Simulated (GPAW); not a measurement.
Consider LiTiO2 (R3m).

```xyz
4
Lattice="1.4587 0.8422 5.2261 -1.4587 0.8422 5.2261 0.0000 -1.6844 5.2261" Properties=species:S:1:pos:R:3 pbc="T T T"
Ti    0.0000    0.0000    0.0197
O     0.0000    0.0000    6.4508
O     0.0000    0.0000    9.2917
Li    0.0000    0.0000   12.9813
```

Absorber: atom 2, with 3 Ti at 2.07 Å and 3 Li at 2.13 Å (octahedral, site symmetry 3m). Method: GPAW, LDA, excited-electron core hole (neutral cell), 28-atom cell with 6.9 Å between holes, 4×4×4 k points, dipole transitions, Gaussian full width 0.9 eV up to 4 eV, rising linearly to 3.5 eV at 25 eV.

Q: What does the O K edge look like?

Main maxima up to 24 eV above the zero (height): 0.9 eV (1.16), 2.9 eV (2.00), 5.2 eV (1.62), 7.8 eV (1.49), 11.0 eV (2.02) and 18.2 eV (0.47). A K edge sees empty p states; the first features are O p mixed into the empty d states of the Ti neighbours, and the broad ones above probably into the cations' higher empty bands. The total-energy difference is 535.05 eV. One term is added: -8.83 eV, since the hole is spin-paired here and a spin-polarised one costs that much less in the free atom (computed apart). The photon energy is then 526.22 eV. The functional leaves an error in such absolute values: in the free atom LDA prices this hole 4.1 eV below PBE (computed apart), and PBE is itself good to a few eV.

The O K spectrum (energy from the lowest empty level; intensity scaled to a mean of 1 over the first 20 eV; polarised curves are means over the symmetry-equivalent atoms):

| E (eV) | isotropic | ε ⊥ c | ε ∥ c |
| --- | --- | --- | --- |
| -2.0 | 0.00 | 0.00 | 0.00 |
| -1.5 | 0.00 | 0.00 | 0.00 |
| -1.0 | 0.01 | 0.01 | 0.01 |
| -0.5 | 0.13 | 0.14 | 0.12 |
| 0.0 | 0.63 | 0.62 | 0.64 |
| 0.5 | 1.08 | 1.01 | 1.22 |
| 1.0 | 1.15 | 1.17 | 1.12 |
| 1.5 | 1.08 | 1.29 | 0.65 |
| 2.0 | 0.94 | 1.17 | 0.48 |
| 2.5 | 1.47 | 1.71 | 0.99 |
| 3.0 | 1.98 | 2.22 | 1.50 |
| 3.5 | 1.15 | 1.11 | 1.24 |
| 4.0 | 0.58 | 0.43 | 0.87 |
| 4.5 | 0.92 | 0.78 | 1.22 |
| 5.0 | 1.56 | 1.47 | 1.74 |
| 5.5 | 1.40 | 1.36 | 1.49 |
| 6.0 | 0.78 | 0.75 | 0.85 |
| 6.5 | 0.68 | 0.70 | 0.64 |
| 7.0 | 1.06 | 1.16 | 0.85 |
| 7.5 | 1.43 | 1.59 | 1.12 |
| 8.0 | 1.46 | 1.54 | 1.31 |
| 8.5 | 1.33 | 1.22 | 1.53 |
| 9.0 | 1.34 | 1.15 | 1.71 |
| 9.5 | 1.46 | 1.34 | 1.71 |
| 10.0 | 1.64 | 1.57 | 1.79 |
| 10.5 | 1.88 | 1.77 | 2.10 |
| 11.0 | 2.02 | 1.89 | 2.27 |
| 11.5 | 1.90 | 1.87 | 1.97 |
| 12.0 | 1.63 | 1.73 | 1.45 |
| 12.5 | 1.35 | 1.49 | 1.05 |
| 13.0 | 1.04 | 1.14 | 0.83 |
| 13.5 | 0.72 | 0.75 | 0.68 |
| 14.0 | 0.47 | 0.43 | 0.55 |
| 14.5 | 0.31 | 0.25 | 0.44 |
| 15.0 | 0.23 | 0.17 | 0.34 |
| 15.5 | 0.20 | 0.16 | 0.28 |
| 16.0 | 0.22 | 0.20 | 0.25 |
| 16.5 | 0.28 | 0.29 | 0.25 |
| 17.0 | 0.36 | 0.39 | 0.29 |
| 17.5 | 0.43 | 0.48 | 0.34 |
| 18.0 | 0.47 | 0.52 | 0.37 |
| 18.5 | 0.47 | 0.51 | 0.38 |
| 19.0 | 0.45 | 0.48 | 0.37 |
| 19.5 | 0.42 | 0.46 | 0.35 |
| 20.0 | 0.42 | 0.47 | 0.33 |
| 20.5 | 0.44 | 0.49 | 0.33 |
| 21.0 | 0.47 | 0.53 | 0.36 |
| 21.5 | 0.51 | 0.56 | 0.40 |
| 22.0 | 0.54 | 0.58 | 0.47 |
| 22.5 | 0.57 | 0.58 | 0.55 |
| 23.0 | 0.59 | 0.57 | 0.63 |
| 23.5 | 0.60 | 0.54 | 0.70 |
| 24.0 | 0.60 | 0.51 | 0.76 |
| 24.5 | 0.60 | 0.49 | 0.82 |
| 25.0 | 0.60 | 0.47 | 0.86 |
| 25.5 | 0.61 | 0.47 | 0.89 |
| 26.0 | 0.63 | 0.49 | 0.90 |
| 26.5 | 0.66 | 0.54 | 0.90 |
| 27.0 | 0.72 | 0.63 | 0.90 |
| 27.5 | 0.82 | 0.77 | 0.92 |
| 28.0 | 0.96 | 0.97 | 0.95 |
| 28.5 | 1.14 | 1.20 | 1.01 |
| 29.0 | 1.33 | 1.45 | 1.08 |
| 29.5 | 1.51 | 1.69 | 1.15 |
| 30.0 | 1.66 | 1.88 | 1.21 |
| 30.5 | 1.74 | 1.98 | 1.26 |
| 31.0 | 1.76 | 2.00 | 1.28 |
| 31.5 | 1.71 | 1.92 | 1.29 |
| 32.0 | 1.62 | 1.78 | 1.29 |

The primitive cell holds an odd number of electrons, so a spin-paired run has to come out metallic; that is right for a metal, but some such compounds are magnetic or distorted insulators. The crystal has 2 inequivalent O sites and not all are shown here, while a measurement adds them all. The mesh is coarse (0.26 Å⁻¹ between points), so small maxima may be mesh ripples. The structure is a computed Materials Project entry and may be a hypothetical form.

Measured cost of the runs behind these results (GPAW, LDA, LiTiO2, cutoff 500 eV), all on 4 MPI ranks of Arm Neoverse V2, shared host:

| run | atoms | k-mesh | spectrum's k-mesh | empty bands | core hole | wall time |
| --- | --- | --- | --- | --- | --- | --- |
| SCF | 4 | 10×10×10 | – | – | – | 65 s |
| core-level spectrum | 28 | 3×3×3 | 4×4×4 | 198 | XCH | 12 min |

[Banner, clock and machine lines of the logs are left out without a mark of their own.]

[Logs are printed without paths, hosts, clocks, repeated set-up lines and the standing remarks that a program may print on its own settings, such as how far it seeks lower states.]

[Hosts, paths, dates, database ids (printed as entryN), source tags and the programs' standing remarks are cut or masked in the printed files.]

[Lists of maxima count a maximum above −3 eV only where it reaches 4 % of the highest in the window and stands out from its surroundings by 2 % of it (1.5 % where it reaches 55 %); shoulders and weaker maxima are passed over, and of the rest the first, up to two pre-edge ones and the few strongest are named.]
